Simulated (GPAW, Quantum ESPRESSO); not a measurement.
# Ti L₃ ELNES/XANES of TiS2 (P-3m1) from DFT, part 5 of 5

Do two independent programs agree on the Ti L₃ edge of TiS2 (P-3m1)? The same cell and functional are run with XSpectra and with GPAW.

Quantum ESPRESSO 7.5 and GPAW 26.7.0; core-hole supercells, plane-wave PAW LDA.

So far. Step 10 (The field without a hole (GPAW)): The mesh shows no gap, so the system is treated as a metal and the core electron is put at the Fermi level (neutral cell). Step 11 (Spectrum without a core hole, Ti atom 1 (GPAW)): Main maxima below 30 eV (height): 1.6 eV (5.93), 3.4 eV (4.15) and 9.6 eV (0.69). 

The database entry behind the starting cell is an old determination (1949), so it need not match the best structure at ambient conditions.

## (13) Spectrum with XCH, Ti atom 1 (GPAW)

Level of this step: X-ray absorption from dipole matrix elements to empty bands, plane-wave PAW LDA (GPAW).

The holes are 6.6 Å apart. The excited electron is kept in the cell, where it fills the lowest empty states and screens the hole. After the field has converged, empty bands are computed with the density fixed and the dipole matrix elements are summed.

xas.py reads:

```python
import numpy as np
from ase import Atoms
from ase.parallel import parprint, paropen
from gpaw import GPAW, PW, FermiDirac, Mixer, MixerDif, setup_paths
from gpaw.test import gen
setup_paths.insert(0, '.')
gen('Ti', name='fch2p', xcname='LDA', corehole=(2, 1, 1), write_xml=True)
from gpaw.mpi import world
world.barrier()

atoms = Atoms('Ti4S8',
    cell=[[-3.412, 0, -5.695],
     [3.412, 0, -5.695],
     [3.412, -5.90975736, 0]],
    scaled_positions=[[0, 0, 0],
     [0, 0, 0.5],
     [0.5, 0.5, 0],
     [0.5, 0.5, 0.5],
     [0.29166667, 0.95833333, 0.83333333],
     [0.29166667, 0.95833333, 0.33333333],
     [0.79166667, 0.45833333, 0.83333333],
     [0.79166667, 0.45833333, 0.33333333],
     [0.70833333, 0.04166667, 0.66666667],
     [0.70833333, 0.04166667, 0.16666667],
     [0.20833333, 0.54166667, 0.66666667],
     [0.20833333, 0.54166667, 0.16666667]],
    pbc=True)
atoms.calc = calc = GPAW(legacy_gpaw=True, mode=PW(500, force_complex_dtype=True), xc='LDA', setups={0: 'fch2p'},
    kpts={'size': (4, 4, 4), 'gamma': True}, occupations=FermiDirac(0.1),
    charge=-1, mixer=Mixer(0.1, 5, 50), maxiter=150,
    convergence={'density': 0.0001, 'eigenstates': 1e-6}, txt='scf.txt')
energy = atoms.get_potential_energy() + calc.get_reference_energy()
ef = calc.get_fermi_level()
out = dict(energy=energy, fermi=ef, forces=atoms.get_forces().tolist())
parprint(f'all-electron energy {energy:.4f} eV, Fermi level {ef:.4f} eV')
ev = np.array([[calc.get_eigenvalues(k, s) for k in range(len(calc.get_ibz_k_points()))] for s in range(calc.get_number_of_spins())])
out['homo'], out['lumo'], out['counts'] = ev[ev < ef].max(), ev[ev > ef].min(), sorted(set((ev < ef).sum((0, 2)).tolist()))
out['filled'] = (ev[:, 0] < ef).sum(1).tolist()

from ase.units import Ha
from gpaw.xas import dipole_matrix_elements
nb = int(calc.get_number_of_electrons() / 2) + 159
top, nb = nb, nb + 8 + nb // 12
nscf = calc.fixed_density(kpts={'size': (4, 4, 4), 'gamma': True}, nbands=nb,
    convergence={'bands': top, 'eigenstates': 5e-3}, maxiter=60, txt='nscf.txt')
cell = atoms.cell.array
ops = [cell.T @ U.T @ np.linalg.inv(cell.T) for U in nscf.wfs.kd.symmetry.op_scc]
E = np.arange(-6, 34, 0.1)
fwhm = np.interp(E, [4, 25], [0.9, 3.5])
Y, X, zero, highest = 0, 0, 1e9, 1e9
for spin in range(nscf.get_number_of_spins()):
    wfs = nscf.wfs
    mine = wfs.bd.get_slice()  # this rank's bands
    A = dipole_matrix_elements(wfs.setups[0])
    eps = np.zeros((wfs.kd.nibzkpts, nb))
    d = np.zeros((3, A.shape[1], wfs.kd.nibzkpts, nb), complex)
    for kpt in wfs.kpt_u:
        if kpt.s == spin and 0 in kpt.P_ani:
            eps[kpt.k, mine] = kpt.eps_n * Ha
            d[:, :, kpt.k, mine] = (kpt.weight * wfs.nspins / 2) ** 0.5 * np.inner(A, kpt.P_ani[0])
    world.sum(eps)
    world.sum(d)
    T = np.einsum('amkn,bmkn->abkn', d, d.conj()).real
    T = sum(np.einsum('ai,ijkn,bj->abkn', R, T, R) for R in ops) / len(ops)
    empty = eps > ef
    zero, highest = min(zero, eps[empty].min()), min(highest, eps[:, top - 1].min())
    lines = [(eps, T, empty)] if spin == 0 else lines + [(eps, T, empty)]
for eps, T, empty in lines:
    f = np.einsum('aakn->akn', T).reshape(3, -1)
    x = eps.ravel() - zero
    w = np.interp(x, E, fwhm) / 2.35482
    g = np.exp(-0.5 * ((E[:, None] - x) / w) ** 2) / (w * (2 * np.pi) ** 0.5)
    Y = Y + (f * empty.ravel()) @ g.T
    X = X + (f * ~empty.ravel()) @ g.T
out.update(E=E.round(2).tolist(), xas=Y.tolist(), xes=X.tolist(), zero=zero, valid=highest - zero, nk=len(eps), nb=nb)
for i in range(0, len(E), 10):
    parprint(f'{E[i]:7.2f}', *(f'{v:10.3e}' for v in Y[:, i]))
import json
with paropen('out.json', 'w') as f:
    json.dump(out, f)
```

Command:

```console
$ OMP_NUM_THREADS=1 mpirun -n 4 gpaw python xas.py
```

Numbers of over 12 decimals in the logs are rounded to 6 here.

Log:

```text
Input parameters:
  charge: -1
  convergence: {density: 0.0001,
                eigenstates: 1e-06}
  kpts: {gamma: True,
         size: (4, 4, 4)}
  maxiter: 150
  mixer: {backend: pulay,
          beta: 0.1,
          method: separate,
          nmaxold: 5,
          weight: 50}
  mode: {ecut: 500.0,
         force_complex_dtype: True,
         name: pw}
  occupations: {fixmagmom: False,
                name: fermi-dirac,
                width: 0.1}
  setups: {0: fch2p}

Initialize ...

[... PAW data sets ...]

Reference energy: -178824.028422  # eV

Spin-paired calculation

[... convergence settings ...]
Symmetries present (total): 4
  [... symmetry matrices ...]

64 k-points: 4 x 4 x 4 Monkhorst-Pack grid + [1/8,1/8,1/8]
24 k-points in the irreducible part of the Brillouin zone
       k-points in crystal coordinates                weights
   0:     0.00000000    0.00000000    0.00000000          1/64
   1:     0.00000000    0.00000000    0.25000000          2/64
   2:     0.00000000    0.00000000    0.50000000          1/64
   3:     0.25000000   -0.25000000   -0.25000000          2/64
   4:     0.25000000   -0.25000000    0.25000000          2/64
   5:     0.25000000   -0.25000000    0.50000000          4/64
   6:     0.25000000    0.00000000   -0.25000000          4/64
   7:     0.25000000    0.00000000    0.00000000          4/64
   8:     0.25000000    0.00000000    0.25000000          4/64
   9:     0.25000000    0.00000000    0.50000000          4/64
          ...
  23:     0.50000000    0.50000000    0.50000000          1/64

Wave functions: Plane wave expansion
  Cutoff energy: 500.000 eV
  Number of coefficients (min, max): 5784, 5850
  Pulay-stress correction: 0.000000 eV/Ang^3 (de/decut=0.000000)
  Using FFTW library
  Wavefunction extrapolation:
    Improved wavefunction reuse through dual PAW basis

Occupation numbers: Fermi-Dirac:
  width: 0.1000  # eV

Eigensolver
   Davidson(niter=2)

Densities:
  Coarse grid: 36*36*36 grid
  Fine grid: 72*72*72 grid
  Total Charge: 0.000000

Density mixing:
  Method: separate
  Backend: pulay
  Linear mixing parameter: 0.1
  old densities: 5
  Width of damping distribution: 1.1
  Damping of long wavelength oscillations: 50

[... Hamiltonian set-up ...]
Number of atoms: 12
Number of atomic orbitals: 84
Number of bands in calculation: 63
Number of valence electrons: 97
Bands to converge: occupied

... initialized

Initializing position-dependent things.

Density initialized from atomic densities
Creating initial wave functions:
  63 bands from LCAO basis set

              Ti
                 Ti

         S        S
            S Ti    S
                 Ti

             S        S
                S       S

Atomic positions and initial magnetic moments

Positions:
   0 Ti     0.000000    0.000000    0.000000    ( 0.0000,  0.0000,  0.0000)
   1 Ti     1.706000   -2.954879    0.000000    ( 0.0000,  0.0000,  0.0000)
   2 Ti     0.000000    0.000000   -5.695000    ( 0.0000,  0.0000,  0.0000)
   3 Ti     1.706000   -2.954879   -5.695000    ( 0.0000,  0.0000,  0.0000)
   4 S      5.118000   -4.924798   -7.118750    ( 0.0000,  0.0000,  0.0000)
   5 S      3.412000   -1.969919   -7.118750    ( 0.0000,  0.0000,  0.0000)
   6 S      1.706000   -4.924798   -7.118750    ( 0.0000,  0.0000,  0.0000)
   7 S     -0.000000   -1.969919   -7.118750    ( 0.0000,  0.0000,  0.0000)
   8 S      0.000000   -3.939838   -4.271250    ( 0.0000,  0.0000,  0.0000)
   9 S     -1.706000   -0.984960   -4.271250    ( 0.0000,  0.0000,  0.0000)
  10 S      3.412000   -3.939838   -4.271250    ( 0.0000,  0.0000,  0.0000)
  11 S      1.706000   -0.984960   -4.271250    ( 0.0000,  0.0000,  0.0000)

Unit cell:
           periodic     x           y           z      points  spacing
  1. axis:    yes   -3.412000    0.000000   -5.695000    36     0.1457
[...]
iter:  12   -95.543465c  -3.63  -2.68
iter:  13   -95.537277c  -3.92  -2.56
iter:  14   -95.537134c  -4.35  -3.02
iter:  15   -95.537064c  -4.73  -3.15
iter:  16   -95.537145c  -5.25  -3.33
iter:  17   -95.537094c  -5.44  -3.50
iter:  18   -95.537099c  -6.09c -3.86
iter:  19   -95.537106c  -6.34c -3.93
iter:  20   -95.537119c  -6.56c -4.08c

Converged after 20 iterations.

Dipole moment: (0.000000, -0.000000, -0.000000) |e|*Ang

Energy contributions relative to reference atoms: (reference = -178824.028422)

Kinetic:        +72.957005
Potential:      -84.301184
External:        +0.000000
XC:             -84.114912
Entropy (-ST):   -0.199948
Local:           +0.021946
SIC:             +0.000000
--------------------------
Free energy:    -95.637093
Extrapolated:   -95.537119

Showing only first 2 kpts
 Kpt  Band  Eigenvalues  Occupancy
  0    46      5.17667    1.90439
  0    47      5.40510    1.33961
  0    48      5.52258    0.77041
  0    49      5.61886    0.38611

  1    46      4.86638    1.99550
  1    47      5.43223    1.21459
  1    48      5.48494    0.95449
[...]
Fermi level: 5.47583

No gap
No difference between direct/indirect transitions

Forces in eV/Ang:
  0 Ti    0.00000    0.00000    0.00000
  1 Ti    0.00000   -0.00000    0.00000
  2 Ti    0.00000    0.00000    0.00000
  3 Ti    0.00000   -0.00000    0.00000
  4 S     0.20257   -0.12416    0.42095
  5 S     0.00000    0.24211    0.41831
  6 S    -0.20257   -0.12416    0.42095
  7 S     0.00000    0.00711    0.30736
  8 S     0.00000   -0.24211   -0.41831
  9 S    -0.20257    0.12416   -0.42095
 10 S     0.00000   -0.00711   -0.30736
 11 S     0.20257    0.12416   -0.42095
Scalar-relativistic atomic LDA calculation for Ti (Titanium, Z=22)
Core hole in 2p state (2p occupation: 5.0)
600 radial gridpoints.
|------------------------------------------------|
|------------------------------------------------|
[... the atom generator's iteration count ...]

Energy contributions:
-------------------------
Kinetic:     +840.951808
XC:           -38.159691
Potential:  -1637.204215
-------------------------
Total:       -834.412098

state      eigenvalue         ekin         rmax
-----------------------------------------------
1s^2.0 :  -181.064528   235.325042        0.046
2s^2.0 :   -21.363941    42.104594        0.267
2p^5.0 :   -18.159148    41.016682        0.216
3s^2.0 :    -2.935989     9.285554        0.841
3p^6.0 :    -2.056013     8.135234        0.857
3d^2.0 :    -0.698827     5.453742        0.842
4s^2.0 :    -0.456177     1.359564        2.533
4p^0.0 :    -0.296469     0.971318        2.997
-----------------------------------------------
(units: Bohr and Hartree)

Generating PAW setup
Kinetic energy of the core from tauc = 764.206873
Cutoffs:
rc(s)=2.400
rc(p)=2.000
rc(d)=2.000
rc(vbar)=1.800
rc(comp)=2.300
rc(nct)=2.400

Kinetic energy of the core states: 759.942682
Charge: 1.0
Core electrons: 9.0
Valence electrons: 12.0
Pseudo-core charge: 0.000000
Shape function alpha=1.890
Pseudo-electron charge 5.471253
state    eigenvalue         norm
--------------------------------
3s(2) :    -2.935989     0.238035
4s(2) :    -0.456177     1.015353
3p(6) :    -2.056013     0.358445
4p(0) :    -0.296469     0.966031
3d(2) :    -0.698827     0.406904
*d    :     0.301173
--------------------------------

Diagonalizing with gridspacing h=0.050

state   all-electron     PAW
-------------------------------
3s:      -2.935989    -2.936286
3p:      -2.056013    -2.056677
3d:      -0.698827    -0.699422
*f:                   -0.027292
-------------------------------
<dir> UserWarning: Initial realspace grid (35,35,36) inconsistent with symmetries.
  warnings.warn(
<dir> UserWarning: Using symmetrized grid: (36,36,36).

  warnings.warn('Using symmetrized grid: ({},{},{}).\n'.format(*N_c))
<dir> UserWarning: Initial realspace grid (35,35,36) inconsistent with symmetries.
  warnings.warn(
<dir> UserWarning: Initial realspace grid (35,35,36) inconsistent with symmetries.
  warnings.warn(
<dir> UserWarning: Using symmetrized grid: (36,36,36).

  warnings.warn('Using symmetrized grid: ({},{},{}).\n'.format(*N_c))
<dir> UserWarning: Initial realspace grid (35,35,36) inconsistent with symmetries.
  warnings.warn(
<dir> UserWarning: Using symmetrized grid: (36,36,36).

  warnings.warn('Using symmetrized grid: ({},{},{}).\n'.format(*N_c))
<dir> UserWarning: Using symmetrized grid: (36,36,36).

  warnings.warn('Using symmetrized grid: ({},{},{}).\n'.format(*N_c))
all-electron energy -178919.5655 eV, Fermi level 5.4758 eV
[...]
31.00  2.137e-04  2.139e-04  2.374e-04
  32.00  2.295e-04  2.302e-04  2.485e-04
  33.00  2.585e-04  2.590e-04  2.604e-04
```

The Ti L₃ spectrum, Ti atom 1, excited-electron core hole (neutral cell) (energy from the lowest empty level; intensity scaled to a mean of 1 over the first 20 eV; polarised curves are means over the symmetry-equivalent atoms):

| E (eV) | isotropic | ε ⊥ c | ε ∥ c |
| --- | --- | --- | --- |
| -2.0 | 0.00 | 0.00 | 0.00 |
| -1.4 | 0.00 | 0.00 | 0.00 |
| -0.8 | 0.15 | 0.14 | 0.17 |
| -0.2 | 2.77 | 2.65 | 3.02 |
| 0.4 | 7.03 | 7.11 | 6.87 |
| 1.0 | 4.86 | 5.53 | 3.52 |
| 1.6 | 3.01 | 3.08 | 2.88 |
| 2.2 | 4.07 | 3.69 | 4.83 |
| 2.8 | 4.13 | 3.81 | 4.77 |
| 3.4 | 1.12 | 1.10 | 1.18 |
| 4.0 | 0.31 | 0.31 | 0.30 |
| 4.6 | 0.05 | 0.05 | 0.05 |
| 5.2 | 0.01 | 0.01 | 0.01 |
| 5.8 | 0.03 | 0.04 | 0.02 |
| 6.4 | 0.11 | 0.13 | 0.08 |
| 7.0 | 0.24 | 0.27 | 0.18 |
| 7.6 | 0.38 | 0.41 | 0.31 |
| 8.2 | 0.50 | 0.53 | 0.44 |
| 8.8 | 0.61 | 0.64 | 0.54 |
| 9.4 | 0.66 | 0.68 | 0.62 |
| 10.0 | 0.61 | 0.60 | 0.63 |
| 10.6 | 0.53 | 0.50 | 0.59 |
| 11.2 | 0.50 | 0.48 | 0.54 |
| 11.8 | 0.47 | 0.46 | 0.49 |
| 12.4 | 0.41 | 0.42 | 0.41 |
| 13.0 | 0.35 | 0.36 | 0.33 |
| 13.6 | 0.29 | 0.31 | 0.27 |
| 14.2 | 0.27 | 0.27 | 0.25 |
| 14.8 | 0.26 | 0.26 | 0.25 |
| 15.4 | 0.26 | 0.26 | 0.26 |
| 16.0 | 0.26 | 0.25 | 0.27 |
| 16.6 | 0.26 | 0.25 | 0.27 |
| 17.2 | 0.26 | 0.26 | 0.26 |
| 17.8 | 0.26 | 0.26 | 0.26 |
| 18.4 | 0.27 | 0.27 | 0.26 |
| 19.0 | 0.28 | 0.28 | 0.28 |
| 19.6 | 0.30 | 0.29 | 0.30 |
| 20.2 | 0.32 | 0.31 | 0.33 |
| 20.8 | 0.34 | 0.33 | 0.36 |
| 21.4 | 0.35 | 0.34 | 0.37 |
| 22.0 | 0.35 | 0.35 | 0.36 |
| 22.6 | 0.35 | 0.35 | 0.35 |
| 23.2 | 0.35 | 0.35 | 0.34 |
| 23.8 | 0.34 | 0.34 | 0.33 |
| 24.4 | 0.33 | 0.34 | 0.32 |
| 25.0 | 0.33 | 0.34 | 0.31 |
| 25.6 | 0.34 | 0.34 | 0.32 |
| 26.2 | 0.35 | 0.36 | 0.34 |
| 26.8 | 0.36 | 0.37 | 0.35 |
| 27.4 | 0.37 | 0.38 | 0.36 |
| 28.0 | 0.37 | 0.37 | 0.36 |
| 28.6 | 0.36 | 0.36 | 0.35 |
| 29.2 | 0.34 | 0.34 | 0.35 |
| 29.8 | 0.33 | 0.32 | 0.34 |
| 30.4 | 0.32 | 0.31 | 0.34 |
| 31.0 | 0.32 | 0.31 | 0.34 |
| 31.6 | 0.33 | 0.32 | 0.35 |

Main maxima below 30 eV (height): 0.4 eV (7.03), 2.5 eV (4.89) and 9.4 eV (0.66). 

The total-energy difference is 456.16 eV. With the free-atom terms of -3.61 eV for this edge, the photon energy is 452.55 eV.

## (14) The two programs side by side

The line shapes differ (Lorentzian half width 0.4 eV up to 4 eV, rising linearly to 1.75 eV at 25 eV (not a setting of the program: the run's 0.4 eV curve was folded afterwards with a further Lorentzian above 4 eV), against Gaussian full width 0.9 eV up to 4 eV, rising linearly to 3.5 eV at 25 eV), so both get a further Gaussian of 1.5 eV full width before they are compared; the Lorentzian tails remain.

| E (eV) | XSpectra | GPAW |
| --- | --- | --- |
| -2.00 | 0.34 | 0.03 |
| -1.25 | 0.84 | 0.41 |
| -0.50 | 2.24 | 2.08 |
| 0.25 | 3.93 | 4.43 |
| 1.00 | 4.16 | 4.71 |
| 1.75 | 3.62 | 3.91 |
| 2.50 | 3.14 | 3.47 |
| 3.25 | 2.03 | 2.11 |
| 4.00 | 0.94 | 0.69 |
| 4.75 | 0.44 | 0.14 |
| 5.50 | 0.29 | 0.05 |
| 6.25 | 0.29 | 0.11 |
| 7.00 | 0.36 | 0.25 |
| 7.75 | 0.46 | 0.40 |
| 8.50 | 0.54 | 0.54 |
| 9.25 | 0.58 | 0.61 |
| 10.00 | 0.57 | 0.59 |
| 10.75 | 0.52 | 0.53 |
| 11.50 | 0.48 | 0.48 |
| 12.25 | 0.44 | 0.42 |
| 13.00 | 0.39 | 0.35 |
| 13.75 | 0.35 | 0.30 |
| 14.50 | 0.33 | 0.27 |
| 15.25 | 0.32 | 0.26 |
| 16.00 | 0.32 | 0.26 |
| 16.75 | 0.32 | 0.26 |
| 17.50 | 0.32 | 0.26 |
| 18.25 | 0.33 | 0.27 |
| 19.00 | 0.34 | 0.28 |
| 19.75 | 0.36 | 0.30 |
| 20.50 | 0.37 | 0.33 |
| 21.25 | 0.39 | 0.34 |
| 22.00 | 0.40 | 0.35 |
| 22.75 | 0.40 | 0.35 |
| 23.50 | 0.40 | 0.34 |
| 24.25 | 0.40 | 0.33 |
| 25.00 | 0.40 | 0.33 |
| 25.75 | 0.41 | 0.34 |
| 26.50 | 0.43 | 0.36 |
| 27.25 | 0.44 | 0.37 |
| 28.00 | 0.44 | 0.36 |
| 28.75 | 0.44 | 0.35 |
| 29.50 | 0.44 | 0.34 |
| 30.25 | 0.44 | 0.33 |
| 31.00 | 0.44 | 0.32 |
| 31.75 | 0.46 | 0.34 |

|  | XSpectra | GPAW |
| --- | --- | --- |
| k mesh of the spectrum | 6×6×6 | 4×4×4 |
| cutoff (eV) | 544 | 500 |
| highest intensity below 24 eV after the common broadening, eV (height) | 0.7 (4.26) | 0.7 (4.90) |
| zero, corrected photon energy (eV) | 452.5 | 452.5 |
| core time, hole field and spectrum | 2 h | – |

## (15) With and without the hole

XSpectra's curves. Both curves are counted from their own zero, so only the shift of weight within the empty states shows.

| E (eV) | no hole | XCH |
| --- | --- | --- |
| -2.0 | 0.15 | 0.26 |
| -1.0 | 0.32 | 0.69 |
| 0.0 | 1.41 | 4.15 |
| 1.0 | 3.46 | 4.31 |
| 2.0 | 3.58 | 3.25 |
| 3.0 | 3.30 | 2.49 |
| 4.0 | 2.27 | 0.68 |
| 5.0 | 0.48 | 0.26 |
| 6.0 | 0.28 | 0.21 |
| 7.0 | 0.36 | 0.33 |
| 8.0 | 0.53 | 0.50 |
| 9.0 | 0.64 | 0.63 |
| 10.0 | 0.65 | 0.58 |
| 11.0 | 0.55 | 0.51 |
| 12.0 | 0.57 | 0.53 |
| 13.0 | 0.40 | 0.38 |
| 14.0 | 0.30 | 0.31 |
| 15.0 | 0.27 | 0.29 |
| 16.0 | 0.29 | 0.31 |
| 17.0 | 0.26 | 0.31 |
| 18.0 | 0.26 | 0.31 |
| 19.0 | 0.25 | 0.32 |
| 20.0 | 0.26 | 0.36 |
| 21.0 | 0.32 | 0.44 |
| 22.0 | 0.29 | 0.42 |
| 23.0 | 0.33 | 0.47 |
| 24.0 | 0.24 | 0.40 |
| 25.0 | 0.25 | 0.42 |
| 26.0 | 0.24 | 0.43 |
| 27.0 | 0.26 | 0.52 |
| 28.0 | 0.27 | 0.52 |
| 29.0 | 0.24 | 0.45 |
| 30.0 | 0.21 | 0.46 |
| 31.0 | 0.18 | 0.40 |
| 32.0 | 0.17 | 0.43 |

With each curve scaled to its own mean, the area from −2 to 6 eV with the hole is 16.4 against 15.2, and the centre of weight from −1 to 20 eV moves by -0.5 eV (first and strongest maxima below 20 eV: 1.6 eV (5.14), 3.3 eV (3.64) and 9.5 eV (0.78) without the hole, 0.4 eV (5.81), 2.4 eV (4.18) and 9.5 eV (0.74) with it); the shape changes all the same, by 59 % r.m.s.

## (16) Results

```yaml
absorber_and_edge: Ti L₃, atom 1 of the ground-state input (counted from 1)
surroundings: 6 S at 2.43 Å (octahedral, site symmetry -3m)
highest_intensity_below_24_ev_xspectra_narrow_line: 0.4 eV above the zero, height 5.81
photon_energy_of_the_zero_with_the_added_terms: 452.5 eV (raw 456.1 eV; uncertain by a few eV)
```

What this shows: The two programs agree on the overall shape: 14 % r.m.s. remains over the first 14 eV after a relative shift of 0.0 eV, and their photon-energy zeros differ by 0.0 eV. What differs may come from the PAW partial waves, meshes, cutoffs and line shapes. In XSpectra the Ti L₃ edge of atom 1, with 6 S at 2.43 Å (octahedral, site symmetry -3m), has its highest intensity of the first 24 eV at 0.4 eV above the zero, near 453 eV in photon energy (uncertain by a few eV), 5.8 times the mean level of the first 20 eV (Lorentzian half width 0.4 eV). In XSpectra: With each curve scaled to its own mean, the area from −2 to 6 eV with the hole is 16.4 against 15.2, and the centre of weight from −1 to 20 eV moves by -0.5 eV (first and strongest maxima below 20 eV: 1.6 eV (5.14), 3.3 eV (3.64) and 9.5 eV (0.78) without the hole, 0.4 eV (5.81), 2.4 eV (4.18) and 9.5 eV (0.74) with it); the shape changes all the same, by 59 % r.m.s. In GPAW: With each curve scaled to its own mean, the area from −2 to 6 eV with the hole is 16.5 against 14.9, and the centre of weight from −1 to 20 eV moves by -0.9 eV; the shape changes all the same, by 79 % r.m.s. In XSpectra, at the Ti L₃ edge of atom 1 polarisation matters most near 0.9 eV, where the curves differ by 1.4 on this scale. 3 further runs of this session are left out of this account as redundant. One-electron theory leaves out the 2p–3d multiplets that shape measured L edges of 3d elements, and the L₂ edge isn't added. The unit cell's mesh shows no gap over 0.35 eV. That is right for a metallic compound; for a small-gap or correlated insulator it would be the fault of the functional or of the assumed magnetic order, and the hole would be screened too well. The structure is a published determination, not relaxed.

[Banner, clock and machine lines of the logs are left out without a mark of their own.]

[Logs are printed without paths, hosts, clocks, repeated set-up lines and the standing remarks that a program may print on its own settings, such as how far it seeks lower states.]

[Hosts, paths, dates, database ids (printed as entryN), source tags and the programs' standing remarks are cut or masked in the printed files.]

[Lists of maxima count a maximum above −3 eV only where it reaches 4 % of the highest in the window and stands out from its surroundings by 2 % of it (1.5 % where it reaches 55 %); shoulders and weaker maxima are passed over, and of the rest the first, up to two pre-edge ones and the few strongest are named.]
